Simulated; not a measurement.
# Settings and their price: generalised stacking fault on (110) of BePd (80 atoms)

The cell holds 80 atoms: 40 Be and 40 Pd. Cell: a = 5.626 Å, b = 7.956 Å, c = 19.941 Å, α = 90.0°, β = 86.0°, γ = 90.0°. It derives from BePd (CsCl-type). CsCl-type BePd (a = 2.813 Å), cell with z along [110], 2 x 2 x 5 periods; the third cell vector is tilted by 0.500 of [001] and lengthened by 0 Å, so the cell holds one fault; displaced by a Gaussian of 0.01 Å.

Geometry: as in the input.

Reference run: Kohn-Sham DFT, PBE, PAW (set soft_2), plane waves, cutoff 420 eV, k-mesh 4×3×1, fermi-dirac smearing of 0.1 eV.

* r.m.s. force component: 0.5542 eV/Å
* pressure: 5.278 GPa
* spacing of highest filled and lowest empty level: 0.0014 eV
* SCF cycles: 8
* time: 90 s on 4 threads of Intel Xeon 6975P-C (Granite Rapids), shared host

**Question.** The same geometry is run again with each of these changes. How far do the results move, and how long does each run take?
- cutoff 500 eV
- cutoff 350 eV
- Γ point alone
- support functions low
- support functions medium

Each row is set against the plane-wave reference (Kohn-Sham DFT, PBE, PAW (set soft_2), plane waves; r.m.s. force component 0.554 eV/Å). Energies are set beside the reference only for runs with its functional, potentials and electron count. The program adds a Pulay correction for the finite basis to its stress, so pressure follows the cutoff otherwise than in a code without one. Times are for 4 threads of Intel Xeon 6975P-C (Granite Rapids), shared host. The reference's time includes the DOS, ELF and grids, which some other runs skip.

```csv
run,"Δ force, r.m.s. (meV/Å)",share of r.m.s. force (%),Δ energy (meV/atom),Δ pressure (GPa),cycles,time,host memory (GiB)
reference,-,-,-,-,8,90 s,4.9
cutoff 500 eV,0.208,0.0375,-1.20,-0.0167,8,1.8 min,4.5
cutoff 350 eV,0.769,0.139,5.80,-0.042,8,64 s,5.1
Γ point alone,172,31.0,268,2.97,9,7.3 s,1.5
support functions low,0.623,0.112,-1.62,0.025,14,2.2 min,2.9
support functions medium,0.623,0.112,-1.62,0.025,14,2.2 min,2.9
```

Among numerical settings the force difference runs from 0.21 meV/Å (cutoff 500 eV) to 172 meV/Å (Γ point alone). At 80 atoms the fastest of the runs at a preset level, support functions low, takes roughly 1.5 times the time of plane waves (whose run also made extra analyses, so the like-for-like ratio is larger), in 14 SCF cycles against 8. Differences between support functions and plane waves include what basis error the plane-wave run still has. The cell is under 6 Å thick along one periodic direction, so every atom has periodic images of itself close by, which move with it.

[Logs are printed without paths, hosts, clocks, repeated set-up lines and the standing remarks that a program may print on its own settings, such as how far it seeks lower states.]

[Hosts, paths, dates, database ids (printed as entryN), source tags and the programs' standing remarks are cut or masked in the printed files.]
